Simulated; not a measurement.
# Co2Ge: which magnetic order is lowest

A self-consistent run ends on one state, which hangs on the start. Several orders of Co2Ge are therefore started and their energies compared.

Method: LDA; plane-wave spin-polarised DFT, collinear, default PAW files, self-consistent single point.

### Step 1. Set-up

It takes space group P6_3/mmc (No. 194, hexagonal). The conventional cell has a = 4.005 Å, b = 4.005 Å, c = 5.015 Å, α = 90.00°, β = 90.00°, γ = 120.00°. Co has 5 Ge at 2.31 to 2.51 Å and 6 Co at 2.63 Å nearest. Nearest to Co lie 8 Co at 2.51 to 2.63 Å and 6 Ge at 2.63 Å. Ge has 11 Co at 2.31 to 2.63 Å nearest. Farther neighbours are not listed.

Structure file:

```cif
data_structure
_symmetry_space_group_name_H-M 'P6_3/mmc'
_symmetry_Int_Tables_number 194
_cell_length_a 4.0053
_cell_length_b 4.0053
_cell_length_c 5.0150
_cell_angle_alpha 90.000
_cell_angle_beta 90.000
_cell_angle_gamma 120.000
_cell_volume 69.67
loop_
_atom_site_label
_atom_site_type_symbol
_atom_site_symmetry_multiplicity
_atom_site_Wyckoff_symbol
_atom_site_fract_x
_atom_site_fract_y
_atom_site_fract_z
_atom_site_occupancy
Co1 Co 2 d 0.66667 0.33333 0.25000 1
Co2 Co 2 a 0.00000 0.00000 0.50000 1
Ge1 Ge 2 c 0.33333 0.66667 0.25000 1
```

### Step 2. Run 1 (ferro ++++)

A self-consistent run from these starting moments shows which magnetic state they lead to.

All moments start parallel, the simplest order.

Input file input.yaml:

```yaml
crystal:
  lattice:
    - [4.0052799007, 0.0, 0.0]
    - [-2.0026399504, 3.4686741433, 0.0]
    - [0.0, 0.0, 5.015049]
  atoms:
    - { symbol: Co, position: [0.66666667, 0.33333333, 0.25], spin: 2.0 }
    - { symbol: Co, position: [0.0, 0.0, 0.5], spin: 2.0 }
    - { symbol: Co, position: [0.0, 0.0, 0.0], spin: 2.0 }
    - { symbol: Co, position: [0.33333333, 0.66666667, 0.75], spin: 2.0 }
    - { symbol: Ge, position: [0.33333333, 0.66666667, 0.25] }
    - { symbol: Ge, position: [0.66666667, 0.33333333, 0.75] }
magnetization:
  spin_polarized: true
kpoints:
  mp_grid: { grid: [12, 12, 8] }
hamiltonian:
  xc: lda
scf:
  occupations: { method: fermi_dirac, width: 0.1 }
  lower_state_search: "off"
checkpoint:
  write: ground.run
  compress: false
  write_wavefunctions: false
  write_every: 100000
```

Launch:

```
$ dft run input.yaml --threads 4 --pin off --max-ram 8192MiB --backend cpu --events-out ev --progress --plain --runs-dir out
```

Numbers of over 12 decimals in the logs are rounded to 6 here.

The log of the run:

```text
Engine: dft, aarch64-unknown-linux-gnu
Pseudopotentials: kind: paw
Pseudopotential: Co, paw, valence charge 17, recommended cutoff 420 eV (normal), Co.paw
Pseudopotential: Ge, paw, valence charge 14, recommended cutoff 420 eV (normal), Ge.paw
Functional definition: SPW92
  exchange = slater_x
  correlation = pw_c
Crystal: 6 atoms, lattice volume = 69.674 Å³
Basis set: ecut = 420 eV, 1385 PW (Γ)
Bands: 63, of which v1, the nominal top of the filled ones, is band 48 counted from 1 (47 counted from 0)
Symmetry: 24 space group operations
Space group: P63/mmc (ITA 194), of the structure as read, at distance tolerance 4.1e-5 Å
Magnetic group: BNS 194.263 (UNI 1493), of the structure as read, at distance tolerance 4.1e-5 Å
k-points: 95 of 1152
Non-local potential: Co, projectors of the file, l = 0: 3, l = 1: 2, l = 2: 3, l = 3: 1
Non-local potential: Ge, projectors of the file, l = 0: 2, l = 1: 2, l = 2: 3, l = 3: 1
PAW form: soft (Blöchl's): semilocal exchange-correlation on the pseudo side does not see the compensation charge
PAW frozen core: Co, regenerated for the run's functional, and the local potential with it (the file was generated under x = pbe(κ = 0.804, μ = 0.219515), c = pbe(β = 0.066725))
PAW frozen core: Ge, regenerated for the run's functional, and the local potential with it (the file was generated under x = pbe(κ = 0.804, μ = 0.219515), c = pbe(β = 0.066725))
PAW one-centre angular grid: Co, 590 points (default); XC on 64 Gauss nodes
PAW one-centre angular grid: Ge, 590 points (default); XC on 64 Gauss nodes
Initial density: superposition of atomic densities (chi_scale 0.1, normalization cell)
Starting moments: Σ|m| = 8 μB on 4 of 6 sites
Initial wavefunctions: pseudopotential atomic-orbital guess
Functional: x = slater, c = lda
SCF iter   1: F=—  HF=-28683.517478 eV  |F-HF|=—  |Δ(HF+E_count)|=         —  Δρ=1.15e-1 (↑5.20e-2 ↓1.15e-1)  dr2=5.51e0  dr2_m=3.88e0  M=4.345 μB ∫|m|=4.774 μB  β_m=0.30  ethr=3.10e-3  ⟨swp⟩=5.6  Hψ=38325  notcnv=0  defer=134
preconditioner: auto → Kerker (q_TF=auto, 2.878 Å⁻¹)  [metal: Δε(μ)=0.000 eV  Ē_g=15.349 eV  σ=0.100 eV  W_gap=0.00  n_scr=22 (ndim 8)  ℏωp=35.6 eV  f_vac=0.000  D(μ)=9.25/eV (n_scr^D=132)]
spin=Collinear: Kerker preconditioning applied to the charge; magnetization (m = ρ↑ − ρ↓) channel mixes plain (no charge-response kernel on spin).
SCF iter   2: F=—  HF=-28683.560142 eV  |F-HF|=—  |Δ(HF+E_count)|=   4.27e-2  Δρ=1.02e-1 (↑7.85e-2 ↓1.02e-1)  dr2=9.37e0  dr2_m=2.74e0  M=3.964 μB ∫|m|=4.422 μB  β_m=0.30  ethr=3.10e-3  ⟨swp⟩=2.0  Hψ=17600  notcnv=0  defer=886
SCF iter   3: F=—  HF=-28683.503997 eV  |F-HF|=—  |Δ(HF+E_count)|=   5.61e-2  Δρ=8.12e-2 (↑5.18e-2 ↓8.12e-2)  dr2=3.93e0  dr2_m=1.94e0  M=3.845 μB ∫|m|=4.325 μB  β_m=0.30  ethr=3.10e-3  ⟨swp⟩=2.0  Hψ=14540  notcnv=0  defer=886
SCF iter   4: F=—  HF=-28683.341046 eV  |F-HF|=—  |Δ(HF+E_count)|=   1.63e-1  Δρ=4.40e-2 (↑4.40e-2 ↓4.18e-2)  dr2=3.36e-1  dr2_m=1.12e0  M=3.564 μB ∫|m|=4.035 μB  β_m=0.30  ethr=3.10e-3  ⟨swp⟩=2.0  Hψ=15455  notcnv=0  defer=820
SCF iter   5: F=—  HF=-28683.297919 eV  |F-HF|=—  |Δ(HF+E_count)|=   4.31e-2  Δρ=3.69e-2 (↑3.69e-2 ↓3.15e-2)  dr2=1.34e-1  dr2_m=7.15e-1  M=3.431 μB ∫|m|=3.890 μB  β_m=0.30  ethr=3.50e-4  ⟨swp⟩=2.3  Hψ=18927  notcnv=0  defer=816
SCF iter   6: F=—  HF=-28683.342896 eV  |F-HF|=—  |Δ(HF+E_count)|=   4.50e-2  Δρ=3.15e-2 (↑3.15e-2 ↓2.93e-2)  dr2=1.97e-2  dr2_m=5.86e-1  M=3.222 μB ∫|m|=3.677 μB  β_m=0.30  ethr=1.40e-4  ⟨swp⟩=1.5  Hψ=12813  notcnv=0  defer=803
SCF iter   7: F=—  HF=-28683.381530 eV  |F-HF|=—  |Δ(HF+E_count)|=   3.86e-2  Δρ=2.79e-2 (↑2.79e-2 ↓2.62e-2)  dr2=4.56e-3  dr2_m=4.66e-1  M=3.051 μB ∫|m|=3.496 μB  β_m=0.30  ethr=2.06e-5  ⟨swp⟩=2.6  Hψ=20706  notcnv=0  defer=803
SCF iter   8: F=—  HF=-28683.410437 eV  |F-HF|=—  |Δ(HF+E_count)|=   2.89e-2  Δρ=2.47e-2 (↑2.38e-2 ↓2.47e-2)  dr2=2.50e-3  dr2_m=3.75e-1  M=2.896 μB ∫|m|=3.330 μB  β_m=0.30  ethr=4.75e-6  ⟨swp⟩=2.4  Hψ=18567  notcnv=0  defer=803
SCF iter   9: F=—  HF=-28683.433785 eV  |F-HF|=—  |Δ(HF+E_count)|=   2.33e-2  Δρ=2.19e-2 (↑2.13e-2 ↓2.19e-2)  dr2=4.54e-4  dr2_m=2.99e-1  M=2.758 μB ∫|m|=3.178 μB  β_m=0.30  ethr=2.61e-6  ⟨swp⟩=2.0  Hψ=18791  notcnv=0  defer=799
SCF iter  10: F=—  HF=-28683.451911 eV  |F-HF|=—  |Δ(HF+E_count)|=   1.81e-2  Δρ=1.95e-2 (↑1.91e-2 ↓1.95e-2)  dr2=3.79e-4  dr2_m=2.38e-1  M=2.639 μB ∫|m|=3.043 μB  β_m=0.30  ethr=4.73e-7  ⟨swp⟩=2.0  Hψ=20484  notcnv=0  defer=799
[...]
spin-set hold released at iteration 10 (site moments contracting): the magnetisation degrees of freedom join the quasi-Newton model from the next iteration; the mixer history was flushed
[...]
SCF iter  20: F=—  HF=-28683.542592 eV  |F-HF|=—  |Δ(HF+E_count)|=   5.13e-4  Δρ=1.17e-3 (↑1.17e-3 ↓5.88e-4)  dr2=1.59e-3  dr2_m=8.35e-5  M=0.067 μB ∫|m|=0.079 μB  β_m=0.91  ethr=3.94e-7  ⟨swp⟩=2.2  Hψ=20863  notcnv=0  defer=830
SCF iter  21: F=—  HF=-28683.542681 eV  |F-HF|=—  |Δ(HF+E_count)|=   8.84e-5  Δρ=1.22e-3 (↑9.99e-4 ↓1.22e-3)  dr2=2.93e-3  dr2_m=8.66e-6  M=-0.021 μB ∫|m|=0.024 μB  β_m=0.79  ethr=3.94e-7  ⟨swp⟩=2.0  Hψ=17390  notcnv=0  defer=835
SCF iter  22: F=—  HF=-28683.542571 eV  |F-HF|=—  |Δ(HF+E_count)|=   1.09e-4  Δρ=3.09e-4 (↑3.09e-4 ↓2.52e-4)  dr2=9.85e-5  dr2_m=3.46e-6  M=0.024 μB ∫|m|=0.028 μB  β_m=0.69  ethr=3.94e-7  ⟨swp⟩=1.8  Hψ=15439  notcnv=0  defer=832
SCF iter  23: F=—  HF=-28683.542558 eV  |F-HF|=—  |Δ(HF+E_count)|=   1.38e-5  Δρ=1.49e-4 (↑1.49e-4 ↓1.28e-4)  dr2=3.60e-5  dr2_m=1.31e-6  M=0.013 μB ∫|m|=0.015 μB  β_m=0.73  ethr=1.03e-7  ⟨swp⟩=2.0  Hψ=13743  notcnv=0  defer=832
SCF iter  24: F=—  HF=-28683.542557 eV  |F-HF|=—  |Δ(HF+E_count)|=   5.15e-7  Δρ=3.68e-5 (↑3.68e-5 ↓3.41e-5)  dr2=2.37e-6  dr2_m=2.04e-7  M=0.007 μB ∫|m|=0.008 μB  β_m=0.81  ethr=3.74e-8  ⟨swp⟩=1.6  Hψ=12650  notcnv=0  defer=832
SCF iter  25: F=—  HF=-28683.542557 eV  |F-HF|=—  |Δ(HF+E_count)|=   2.32e-7  Δρ=2.77e-5 (↑2.77e-5 ↓2.44e-5)  dr2=1.54e-6  dr2_m=3.51e-8  M=0.003 μB ∫|m|=0.004 μB  β_m=0.83  ethr=2.47e-9  ⟨swp⟩=2.0  Hψ=14518  notcnv=0  defer=832
SCF iter  26: F=—  HF=-28683.542557 eV  |F-HF|=—  |Δ(HF+E_count)|=   1.35e-8  Δρ=1.42e-5 (↑1.38e-5 ↓1.42e-5)  dr2=4.60e-7  dr2_m=1.11e-9  M=0.000 μB ∫|m|=0.000 μB  β_m=0.81  ethr=1.61e-9  ⟨swp⟩=1.6  Hψ=12585  notcnv=0  defer=832
SCF iter  27: F=—  HF=-28683.542557 eV  |F-HF|=—  |Δ(HF+E_count)|=   5.05e-9  Δρ=1.15e-5 (↑1.15e-5 ↓1.09e-5)  dr2=2.85e-7  dr2_m=1.25e-10  M=-0.000 μB ∫|m|=0.000 μB  β_m=0.62  ethr=4.79e-10  ⟨swp⟩=1.1  Hψ=11142  notcnv=0  defer=832
SCF iter  28: F=—  HF=-28683.542557 eV  |F-HF|=—  |Δ(HF+E_count)|=   5.71e-9  Δρ=8.84e-6 (↑8.84e-6 ↓8.55e-6)  dr2=1.76e-7  dr2_m=3.77e-11  M=-0.000 μB ∫|m|=0.000 μB  β_m=0.80  ethr=2.97e-10  ⟨swp⟩=1.0  Hψ=11093  notcnv=0  defer=832
SCF iter  29: F=-28683.542557 eV  HF=-28683.542557 eV  |F-HF|=5.50e-9  |Δ(HF+E_count)|=   6.26e-9  Δρ=1.63e-6 (↑1.63e-6 ↓1.53e-6)  dr2=5.85e-9  dr2_m=5.86e-12  M=-0.000 μB ∫|m|=0.000 μB  ethr=1.04e-10  ⟨swp⟩=1.0  Hψ=23823  notcnv=0
WARN: the starting moments were not kept: the SCF closed with an absolute magnetisation of 2.0e-5 μB, where they sum to 8 μB in size (4 sites). That is at most 0.1 of that sum. Measured as dr2_m measures the in/out step, that magnetisation stands 3.8e-10 eV from none, at or under the dr2_threshold of 1.0e-7 eV: it is no larger than a step whose dr2_m would equal this threshold. The system may hold no moment; this SCF [...]
SCF 1 converged in 29 iterations: F = -28683.542557 eV  dr2 = 5.85e-9
  greatest PAW one-centre occupation: 1.002 electrons in one spin orbital (limit 2), on the Co atom at site 3 (counted from 0), in its partial waves of l = 1
SCF converged after 29 iterations
Magnetization: -0.0000 μB (48.0000 up, 48.0000 down)
Absolute magnetization: 0.0000 μB (∫|ρ↑−ρ↓|, with the PAW one-centre terms)
Spin contamination: 0.0000 ħ² per cell (⟨S²⟩ above its minimum at these occupations)
Per-site moments (μB) at R_I (Å): [(-6.395760769110309e-7, 0.953885), (-8.585370452982534e-6, 1.03435385625), (-8.585370452912107e-6, 1.03435385625), (-6.395760769677064e-7, 0.953885), (1.9624822862954006e-7, 0.953885), (1.9624822866591282e-7, 0.953885)]
Free energy (F): -28683.542557 eV
Harris-Foulkes:  -28683.542557 eV  (|F-HF|=5.50e-9)
Internal energy: -28683.297890 eV  (E = F + TS)
E sigma→0 (E₀):  -28683.420224 eV
Entropy (-TS):   -0.244667 eV (-40.778 meV/atom)
Fermi energy:    17.505395 eV
--- Per-component energies (eV) ---
  E_band       = -1063.891149
  E_kinetic    = 2049.645045
  E_local      = -15366.353351  (includes V_loc(G=0)·N_el)
  E_nonlocal   = 2701.299476
  E_hartree    = 6559.345450
  E_xc         = -782.867777
  E_vxc        = -951.516449  (∫ρ·V_xc dr)
  E_paw        = -9706.608231  (= ΣΔE_a)
  E_vpaw       = -2615.657275  (= ΣTr[D̂ρ^β])
  E_aug_tail   = 0.000619  (compensation charges beyond the density's cutoff)
  E_ewald      = -14143.248777
  E_core_change = 5.489655  (= ΣΔE_core)
  E_smearing   = -0.244667  (= −TS)
  E_closure    = 0.000000  (closes the sum)
  Σ components = -28683.542557   (vs F -28683.542557, Δ=0.00e0)
```

Wall time 26 s (4 threads of Arm Neoverse V2, shared host); peak memory 0.79 GiB; 1.7 min of CPU time.

The column dr2 measures how far the density is from self-consistency, as an energy; F and HF (Harris–Foulkes) agree once it is small.

The site moment vanishes on all atoms.

The run ends non-magnetic by the rule used here (no moment over 0.15 μB; the largest is 0.000).

### Step 3. Run 2 (antiferro ++−−)

Now an order with opposed moments, at the same cutoff and smearing.

input.yaml, the sections that differ from step 2:

```yaml
crystal:
  lattice:
    - [4.0052799007, 0.0, 0.0]
    - [-2.0026399504, 3.4686741433, 0.0]
    - [0.0, 0.0, 5.015049]
  atoms:
    - { symbol: Co, position: [0.66666667, 0.33333333, 0.25], spin: 2.0 }
    - { symbol: Co, position: [0.0, 0.0, 0.5], spin: 2.0 }
    - { symbol: Co, position: [0.0, 0.0, 0.0], spin: -2.0 }
    - { symbol: Co, position: [0.33333333, 0.66666667, 0.75], spin: -2.0 }
    - { symbol: Ge, position: [0.33333333, 0.66666667, 0.25] }
    - { symbol: Ge, position: [0.66666667, 0.33333333, 0.75] }
# magnetization, kpoints, hamiltonian, scf, checkpoint: as in step 2
```

The log of the run:

```text
[...]
Crystal: 6 atoms, lattice volume = 69.674 Å³
Basis set: ecut = 420 eV, 1385 PW (Γ)
Bands: 63, of which v1, the nominal top of the filled ones, is band 48 counted from 1 (47 counted from 0)
Symmetry: 6 space group operations
[...]
k-points: 131 of 1152 (time reversal used)
[...]
Starting moments: Σ|m| = 8 μB on 4 of 6 sites
Starting magnetic order: altermagnet, g-wave, bulk spin-momentum locking; spin-degenerate planes through Γ normal to [0 0 1], [1 -1 0], [1 2 0], [2 1 0] of the run's lattice
[...]
SCF iter   1: F=—  HF=-28683.390733 eV  |F-HF|=—  |Δ(HF+E_count)|=         —  Δρ=9.14e-2 (↑9.13e-2 ↓9.14e-2)  dr2=4.67e0  dr2_m=4.34e0  M=-0.000 μB ∫|m|=4.429 μB  β_m=0.30  ethr=3.10e-3  ⟨swp⟩=5.1  Hψ=51972  notcnv=0  defer=533
[...]
SCF iter  34: F=-28683.542557 eV  HF=-28683.542557 eV  |F-HF|=2.07e-9  |Δ(HF+E_count)|=  3.06e-10  Δρ=1.05e-6 (↑1.05e-6 ↓1.05e-6)  dr2=2.17e-9  dr2_m=8.92e-11  M=0.000 μB ∫|m|=0.000 μB  ethr=1.23e-11  ⟨swp⟩=1.0  Hψ=32866  notcnv=0
[...]
SCF 1 converged in 34 iterations: F = -28683.542557 eV  dr2 = 2.17e-9
[...]
SCF converged after 34 iterations
Magnetization: 0.0001 μB (48.0000 up, 48.0000 down)
Absolute magnetization: 0.0001 μB (∫|ρ↑−ρ↓|, with the PAW one-centre terms)
[...]
Per-site moments (μB) at R_I (Å): [(2.652832677683854e-5, 0.953885), (3.882814119927364e-5, 1.03435385625), (2.6414661995834684e-5, 1.03435385625), (1.0385911246163262e-5, 0.953885), (-1.1423467339079673e-6, 0.953885), (-8.620950035164288e-7, 0.953885)]
Free energy (F): -28683.542557 eV
[...]
Internal energy: -28683.297889 eV  (E = F + TS)
E sigma→0 (E₀):  -28683.420223 eV
Entropy (-TS):   -0.244668 eV (-40.778 meV/atom)
Fermi energy:    17.505399 eV
[...]
```

It took 80 s on 4 threads; peak memory 0.97 GiB.

The site moment vanishes on all atoms.

The run ends non-magnetic by the rule used here (no moment over 0.15 μB; the largest is 0.000).

### Step 4. Results

* lowest state found: non-magnetic
* starts that kept a moment: 0 of 2

None of the 2 starts keeps a moment, so these runs find no magnetism at this level; orders in larger cells may still exist. The runs' energies spread over under 0.001 meV an atom.

To bear in mind: Only free energies at a smearing of 0.1 eV are compared; with states at the Fermi level the differences shift at zero width. Only 1 distinct end states were reached, which is no proof of the ground state: further patterns and wavevectors are not in the ranking. The cell is a computed entry of a database, at its computed volume; whether it is the phase that this substance takes at low temperature was not checked, so the results belong to this structure alone. The program's own search for lower states was off in the run that this rests on.

[Logs and program files are shortened in this print: banners, set-up blocks, solver, clock and traceback lines can be left out without a mark of their own.]

[Logs are printed without paths, hosts, clocks, repeated set-up lines and the standing remarks that a program may print on its own settings, such as how far it seeks lower states.]

[Hosts, paths, dates, database ids (printed as entryN), source tags and the programs' standing remarks are cut or masked in the printed files.]

[Where a cell is said to come from a database of computed structures, the database is the Materials Project.]
